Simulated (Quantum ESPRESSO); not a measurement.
# GaP (F-43m): converging a phonon run, part 7 of 7

Wanted: convergence of the phonon frequencies of GaP (F-43m).

Quantum ESPRESSO 7.5; DFT LDA, scalar-relativistic, plane waves, PseudoDojo norm-conserving pseudopotentials.

So far. Step 43 (Linear response at Γ, ecutrho 960 Ry): The highest optical mode without the LO-TO term lies at 365.2 cm⁻¹, +0.0 from the run before. Step 44 (The series together: ecutrho/ecutwfc): The optical modes lie up to 0.0 cm⁻¹ from the reference run of the series, and 0.00 cm⁻¹ in the run next to it. These are the frequencies of ph.x before the sum rule. The relaxed cell has a = 5.387 Å (conventional setting).

## Step 54: Zone-centre response, conv_thr 1e-12 Ry

It starts from a fresh copy of the ground state of step 53.

Input file ph.in:

```
phonons
&inputph
   prefix = 'x'
   outdir = './tmp'
   fildyn = 's.dyn'
   tr2_ph = 1.0d-18
   epsil = .true.
/
0.000000000000 0.000000000000 0.000000000000
```

Command:

```console
> OMP_NUM_THREADS=1 mpirun -n 8 ph.x -nk 8 -in ph.in > ph.out
```

What it wrote:

```text
[banners, grids, parts of the stress and lines that vanish by symmetry left out]
[banner, memory and clock lines left out]
Program PHONON v.7.5

[...]
Exchange-correlation= PW
                           (   1   4   0   0   0   0   0)
[...]
kinetic-energy cut-off    =      80.0000  Ry
     charge density cut-off    =     320.0000  Ry
     convergence threshold     =      1.0E-18
[...]
Exchange-correlation= PW
                           (   1   4   0   0   0   0   0)
[...]
q = (   0.0000000   0.0000000   0.0000000 )
     25 Sym.Ops. (with q -> -q+G )
     G cutoff =  840.1094  (  25605 G-vectors)     FFT grid: ( 45, 45, 45)
     number of k points=    72
[...]
Mode symmetry, T_d (-43m)  point group:
[...]
Dielectric constant
[...]
End of electric fields calculation
          Dielectric constant in cartesian axis
          (      10.790166751       0.000000000       0.000000000 )
[...]
Ey  (       -0.00000        2.04569       -0.00000 )
      Ez  (        0.00000        0.00000        2.04569 )
           atom    2  P     Mean Z*:       -2.05630
      Ex  (       -2.05630       -0.00000        0.00000 )
      Ey  (       -0.00000       -2.05630       -0.00000 )
      Ez  (        0.00000       -0.00000       -2.05630 )
          Effective charges Sum: Mean:       -0.01061
[...]
Effective charges (d Force / dE) in cartesian axis with asr applied:
           atom    1  Ga    Mean Z*:        2.05099
[...]
atom    2  P     Mean Z*:       -2.05099
[...]
q = (    0.000000000   0.000000000   0.000000000 )
[...]
freq (    1) =      -0.068968 [THz] =      -2.300538 [cm-1]
     freq (    2) =      -0.068968 [THz] =      -2.300538 [cm-1]
     freq (    3) =      -0.068968 [THz] =      -2.300538 [cm-1]
     freq (    4) =      10.947369 [THz] =     365.164915 [cm-1]
     freq (    5) =      10.947369 [THz] =     365.164915 [cm-1]
     freq (    6) =      10.947369 [THz] =     365.164915 [cm-1]
[...]
Mode symmetry, T_d (-43m)  point group:
     freq (   1-   3) =         -2.3  [cm-1]   --> T_2  G_15 P_4   I+R
     freq (   4-   6) =        365.2  [cm-1]   --> T_2  G_15 P_4   I+R
```

It took 4.7 min on 8 MPI ranks of Intel Xeon at 2.70GHz, shared host; 38 min of CPU time.

The highest optical mode without the LO-TO term lies at 365.2 cm⁻¹; 25 response iterations.

## Step 55: Zone-centre response, tr2_ph 1e-08

tr2_ph bounds the squared change of the induced potential; errors in the frequencies go with its root.

It starts from a fresh copy of the ground state of step 53.

Edit ph.in of step 54 so:

```diff
@@ -5,3 +5,3 @@
    fildyn = 's.dyn'
-   tr2_ph = 1.0d-18
+   tr2_ph = 1.0d-08
    epsil = .true.
```

What it wrote:

```text
[banners, grids, parts of the stress and lines that vanish by symmetry left out]
[banner, memory and clock lines left out]
Program PHONON v.7.5

     ./tmp/x.save/

     IMPORTANT: XC functional enforced from input :
     Exchange-correlation= PW
                           (   1   4   0   0   0   0   0)
     Any further DFT definition will be discarded
     Please, verify this is what you really want

     G-vector sticks info

     Reading collected, re-writing distributed wavefunctions in ./tmp/

     Number and degeneracy of irreps per q-point
       N         xq(1)         xq(2)         xq(3)   N irreps
       1   0.000000000   0.000000000   0.000000000       2
        3   3

     Calculation of q =    0.0000000   0.0000000   0.0000000

     phonons

     bravais-lattice index     =            2
     lattice parameter (alat)  =      10.1806  a.u.
     unit-cell volume          =     263.7900 (a.u.)^3
     number of atoms/cell      =            2
     number of atomic types    =            2
     kinetic-energy cut-off    =      80.0000  Ry
     charge density cut-off    =     320.0000  Ry
     convergence threshold     =      1.0E-08
     beta                      =       0.7000
     number of iterations used =            4
     Exchange-correlation= PW
                           (   1   4   0   0   0   0   0)

     celldm(1)=   10.18059  celldm(2)=    0.00000  celldm(3)=    0.00000
     celldm(4)=    0.00000  celldm(5)=    0.00000  celldm(6)=    0.00000

     crystal axes: (cart. coord. in units of alat)
               a(1) = ( -0.5000  0.0000  0.5000 )
               a(2) = (  0.0000  0.5000  0.5000 )
               a(3) = ( -0.5000  0.5000  0.0000 )

     reciprocal axes: (cart. coord. in units 2 pi/alat)
               b(1) = ( -1.0000 -1.0000  1.0000 )
               b(2) = (  1.0000  1.0000  1.0000 )
               b(3) = ( -1.0000  1.0000 -1.0000 )

     Atoms inside the unit cell:

     Cartesian axes

     site n.  atom      mass           positions (alat units)
        1  Ga     69.7230   tau(    1) = (    0.00000    0.00000    0.00000  )
        2  P      30.9738   tau(    2) = (   -0.25000    0.25000    0.25000  )

     Computing dynamical matrix for
                    q = (   0.0000000   0.0000000   0.0000000 )

     25 Sym.Ops. (with q -> -q+G )

     G cutoff =  840.1094  (  25605 G-vectors)     FFT grid: ( 45, 45, 45)
     number of k points=    72
                       cart. coord. in units 2pi/alat
        k(    1) = (   0.0000000   0.0000000   0.0000000), wk =   0.0011574
        k(    2) = (  -0.0833333   0.0833333  -0.0833333), wk =   0.0092593
        k(    3) = (  -0.1666667   0.1666667  -0.1666667), wk =   0.0092593
        [... further k-points left out ...]

     PseudoPot. # 1 for Ga read from file:
     ./pseudo/Ga.upf
     Pseudo is Norm-conserving + core correction, Zval = 13.0

     PseudoPot. # 2 for P  read from file:
     ./pseudo/P.upf
     Pseudo is Norm-conserving + core correction, Zval =  5.0

     Mode symmetry, T_d (-43m)  point group:

     Electric field:
     Dielectric constant
     Born effective charges as d Force / d E

     Atomic displacements:
     There are    2 irreducible representations

     Representation     1      3 modes -  To be done

     Representation     2      3 modes -  To be done

     Alpha used in Ewald sum =   2.8000

     Electric Fields Calculation

      iter #   1   av.it.:   8.5
      thresh= 1.000E-02 alpha_mix =  0.700 |ddv_scf|^2 =  8.274E-08
```

Wall time 45 s (8 MPI ranks).

The run was cut off at its time limit.

## Step 56: Linear response at Γ, tr2_ph 1e-10

It starts from a fresh copy of the ground state of step 53.

Edit ph.in of step 55 so:

```diff
@@ -5,3 +5,3 @@
    fildyn = 's.dyn'
-   tr2_ph = 1.0d-08
+   tr2_ph = 1.0d-10
    epsil = .true.
```

What it wrote:

```text
[banners, grids, parts of the stress and lines that vanish by symmetry left out]
[banner, memory and clock lines left out]
Program PHONON v.7.5

[...]
Exchange-correlation= PW
                           (   1   4   0   0   0   0   0)
[...]
kinetic-energy cut-off    =      80.0000  Ry
     charge density cut-off    =     320.0000  Ry
     convergence threshold     =      1.0E-10
[...]
Exchange-correlation= PW
                           (   1   4   0   0   0   0   0)
[...]
q = (   0.0000000   0.0000000   0.0000000 )
     25 Sym.Ops. (with q -> -q+G )
     G cutoff =  840.1094  (  25605 G-vectors)     FFT grid: ( 45, 45, 45)
     number of k points=    72
[...]
Mode symmetry, T_d (-43m)  point group:
[...]
Dielectric constant
[...]
End of electric fields calculation
          Dielectric constant in cartesian axis
          (      10.808134752      -0.000000000      -0.000000000 )
          (      -0.000000000      10.808134752       0.000000000 )
          (      -0.000000000       0.000000000      10.808134752 )
```

Wall time 46 s (8 MPI ranks).

The run was cut off at its time limit.

## Step 57: Linear response at Γ, tr2_ph 1e-12

It starts from a fresh copy of the ground state of step 53.

Edit ph.in of step 56 so:

```diff
@@ -5,3 +5,3 @@
    fildyn = 's.dyn'
-   tr2_ph = 1.0d-10
+   tr2_ph = 1.0d-12
    epsil = .true.
```

What it wrote:

```text
[banners, grids, parts of the stress and lines that vanish by symmetry left out]
[banner, memory and clock lines left out]
Program PHONON v.7.5

[...]
Exchange-correlation= PW
                           (   1   4   0   0   0   0   0)
[...]
kinetic-energy cut-off    =      80.0000  Ry
     charge density cut-off    =     320.0000  Ry
     convergence threshold     =      1.0E-12
[...]
Exchange-correlation= PW
                           (   1   4   0   0   0   0   0)
[...]
q = (   0.0000000   0.0000000   0.0000000 )
     25 Sym.Ops. (with q -> -q+G )
     G cutoff =  840.1094  (  25605 G-vectors)     FFT grid: ( 45, 45, 45)
     number of k points=    72
[...]
Mode symmetry, T_d (-43m)  point group:
[...]
Dielectric constant
[...]
iter #   2   av.it.:  16.7
      thresh= 2.876E-05 alpha_mix =  0.700 |ddv_scf|^2 =  6.123E-09
```

The job ended after 48 s (8 MPI ranks).

The run was cut off at its time limit.

## Step 58: Linear response at Γ, tr2_ph 1e-14

It starts from a fresh copy of the ground state of step 53.

Edit ph.in of step 57 so:

```diff
@@ -5,3 +5,3 @@
    fildyn = 's.dyn'
-   tr2_ph = 1.0d-12
+   tr2_ph = 1.0d-14
    epsil = .true.
```

What it wrote:

```text
[banners, grids, parts of the stress and lines that vanish by symmetry left out]
[banner, memory and clock lines left out]
Program PHONON v.7.5

[...]
Exchange-correlation= PW
                           (   1   4   0   0   0   0   0)
[...]
kinetic-energy cut-off    =      80.0000  Ry
     charge density cut-off    =     320.0000  Ry
     convergence threshold     =      1.0E-14
[...]
Exchange-correlation= PW
                           (   1   4   0   0   0   0   0)
[...]
q = (   0.0000000   0.0000000   0.0000000 )
     25 Sym.Ops. (with q -> -q+G )
     G cutoff =  840.1094  (  25605 G-vectors)     FFT grid: ( 45, 45, 45)
     number of k points=    72
[...]
Mode symmetry, T_d (-43m)  point group:
[...]
Dielectric constant
[...]
[... iterations left out ...]
      iter #   4   av.it.:  17.6
      thresh= 7.051E-07 alpha_mix =  0.700 |ddv_scf|^2 =  5.166E-12
```

Run time: 51 s. Hardware: 8 MPI ranks.

The run was cut off at its time limit.

## Step 59: Linear response at Γ, tr2_ph 1e-16

It starts from a fresh copy of the ground state of step 53.

Edit ph.in of step 58 so:

```diff
@@ -5,3 +5,3 @@
    fildyn = 's.dyn'
-   tr2_ph = 1.0d-14
+   tr2_ph = 1.0d-16
    epsil = .true.
```

What it wrote:

```text
[banners, grids, parts of the stress and lines that vanish by symmetry left out]
[banner, memory and clock lines left out]
Program PHONON v.7.5

[...]
Exchange-correlation= PW
                           (   1   4   0   0   0   0   0)
[...]
kinetic-energy cut-off    =      80.0000  Ry
     charge density cut-off    =     320.0000  Ry
     convergence threshold     =      1.0E-16
[...]
Exchange-correlation= PW
                           (   1   4   0   0   0   0   0)
[...]
q = (   0.0000000   0.0000000   0.0000000 )
     25 Sym.Ops. (with q -> -q+G )
     G cutoff =  840.1094  (  25605 G-vectors)     FFT grid: ( 45, 45, 45)
     number of k points=    72
[...]
Mode symmetry, T_d (-43m)  point group:
[...]
Dielectric constant
[...]
[... iterations left out ...]
      iter #   4   av.it.:  17.6
      thresh= 7.051E-07 alpha_mix =  0.700 |ddv_scf|^2 =  5.166E-12
```

Run time: 54 s. Hardware: 8 MPI ranks.

The run was cut off at its time limit.

## Step 60: Zone-centre response, tr2_ph 1e-18

It starts from a fresh copy of the ground state of step 53.

Edit ph.in of step 59 so:

```diff
@@ -5,3 +5,3 @@
    fildyn = 's.dyn'
-   tr2_ph = 1.0d-16
+   tr2_ph = 1.0d-18
    epsil = .true.
```

What it wrote:

```text
[banners, grids, parts of the stress and lines that vanish by symmetry left out]
[banner, memory and clock lines left out]
Program PHONON v.7.5

[...]
Exchange-correlation= PW
                           (   1   4   0   0   0   0   0)
[...]
kinetic-energy cut-off    =      80.0000  Ry
     charge density cut-off    =     320.0000  Ry
     convergence threshold     =      1.0E-18
[...]
Exchange-correlation= PW
                           (   1   4   0   0   0   0   0)
[...]
q = (   0.0000000   0.0000000   0.0000000 )
     25 Sym.Ops. (with q -> -q+G )
     G cutoff =  840.1094  (  25605 G-vectors)     FFT grid: ( 45, 45, 45)
     number of k points=    72
[...]
Mode symmetry, T_d (-43m)  point group:
[...]
Dielectric constant
[...]
[... iterations left out ...]
      iter #   5   av.it.:  17.2
      thresh= 2.273E-07 alpha_mix =  0.700 |ddv_scf|^2 =  1.505E-13
```

It took 59 s on 8 MPI ranks.

The run was cut off at its time limit.

## Step 61: Zone-centre response, tr2_ph 1e-20

It starts from a fresh copy of the ground state of step 53.

Edit ph.in of step 60 so:

```diff
@@ -5,3 +5,3 @@
    fildyn = 's.dyn'
-   tr2_ph = 1.0d-18
+   tr2_ph = 1.0d-20
    epsil = .true.
```

What it wrote:

```text
[banners, grids, parts of the stress and lines that vanish by symmetry left out]
[banner, memory and clock lines left out]
Program PHONON v.7.5

[...]
Exchange-correlation= PW
                           (   1   4   0   0   0   0   0)
[...]
kinetic-energy cut-off    =      80.0000  Ry
     charge density cut-off    =     320.0000  Ry
     convergence threshold     =      1.0E-20
[...]
Exchange-correlation= PW
                           (   1   4   0   0   0   0   0)
[...]
q = (   0.0000000   0.0000000   0.0000000 )
     25 Sym.Ops. (with q -> -q+G )
     G cutoff =  840.1094  (  25605 G-vectors)     FFT grid: ( 45, 45, 45)
     number of k points=    72
[...]
Mode symmetry, T_d (-43m)  point group:
[...]
Dielectric constant
[...]
[... iterations left out ...]
      iter #   5   av.it.:  17.2
      thresh= 2.273E-07 alpha_mix =  0.700 |ddv_scf|^2 =  1.505E-13
```

It took 72 s on 8 MPI ranks.

The run was cut off at its time limit.

## Step 62: Results

| Quantity | Value |
| --- | --- |
| space group after relaxation | F-43m |
| volume per atom | 19.5 Å³ |
| gap on the k-mesh | 1.39 eV |
| highest optical zone-centre mode (no LO-TO term) | 365.2 cm⁻¹ |
| highest mode moved by the LO-TO term | 395.3 cm⁻¹ |
| mean high-frequency dielectric constant | 10.8 |
| largest Born charge in size (third of the trace) | 2.06 e |
| mean static dielectric constant | 12.6 |
| imaginary optical modes at the zone centre (no q mesh in this session) | none |
| shift between the two tightest values of ecutwfc | 0.020 cm⁻¹ |
| shift between the two tightest values of k divisions | 0 cm⁻¹ |
| shift between the two tightest values of ecutrho/ecutwfc | 0 cm⁻¹ |

In words: The step to the tightest ecutrho/ecutwfc moves no mode (acoustic ones at Γ apart) by more than 0.05 cm⁻¹, and from ecutrho/ecutwfc 8 on these modes hold within 1 cm⁻¹ of the tightest run. Over the series in ecutrho/ecutwfc the highest listed mode runs from 365.2 to 365.2 cm⁻¹. The step to the tightest k divisions moves no mode (acoustic ones at Γ apart) by more than 0.05 cm⁻¹, and from k divisions 6 on these modes hold within 1 cm⁻¹ of the tightest run. Over the series in k divisions the highest listed mode runs from 365.2 to 381.6 cm⁻¹ and the CPU time spans a factor of 17. The step to the tightest ecutwfc moves no mode (acoustic ones at Γ apart) by more than 0.05 cm⁻¹, and from ecutwfc 52 Ry on these modes hold within 1 cm⁻¹ of the tightest run. Over the series in ecutwfc the highest listed mode runs from 288.6 to 368.1 cm⁻¹ and the CPU time spans a factor of 8.6. At the LDA level the optical modes of GaP (F-43m) at the zone centre (no LO-TO term) lie at 365 cm⁻¹. Along the directions run, the highest mode that the macroscopic field moves lies at 395 cm⁻¹. Lattice motion raises the mean dielectric constant from 10.79 to 12.64. The Born charge of Ga is 2.046 e against a formal charge of +3: moving the atom carries less polarisation than a rigid ion would, as is usual in tetrahedral, largely covalent crystals. The Lyddane-Sachs-Teller relation holds: (ωLO/ωTO)² is 1.17 and ε₀/ε∞ is 1.17. These are harmonic frequencies at zero temperature: anharmonic shifts and linewidths and thermal expansion are left out.

Comparison with the measured values:

| quantity | measured | LDA PseudoDojo norm-conserving, Quantum ESPRESSO |
| --- | --- | --- |
| static dielectric constant (mean of the tensor) | 11.147 | 12.64 (+13.4 %) |
| Raman mode, TO at Gamma (cm⁻¹) | 367.3 | 365 (-0.6 %) |
| infrared mode, TO at Gamma (cm⁻¹) | 366.3 | 365 (-0.3 %) |

Measured values from arxiv:2105.06662 (2021).

How well it matches: The static dielectric constant is off by +13.4 %: fair agreement. The Raman mode is off by -0.6 %: good agreement. The infrared mode is off by -0.3 %: good agreement. The grades are ours: good and fair within 10 and 25 % for the static dielectric constant, 3 and 7 % for the Raman mode and 3 and 7 % for the infrared mode. For static dielectric constant, Raman mode and infrared mode the calculation has a static lattice, without zero-point motion or thermal expansion (measured at up to 300 K).

[Host names and launcher messages were left out of these logs when they were recorded.]

[Logs are printed without paths, hosts, clocks, repeated set-up lines and the standing remarks that a program may print on its own settings, such as how far it seeks lower states.]

[Hosts, paths, dates, database ids (printed as entryN), source tags and the programs' standing remarks are cut or masked in the printed files.]
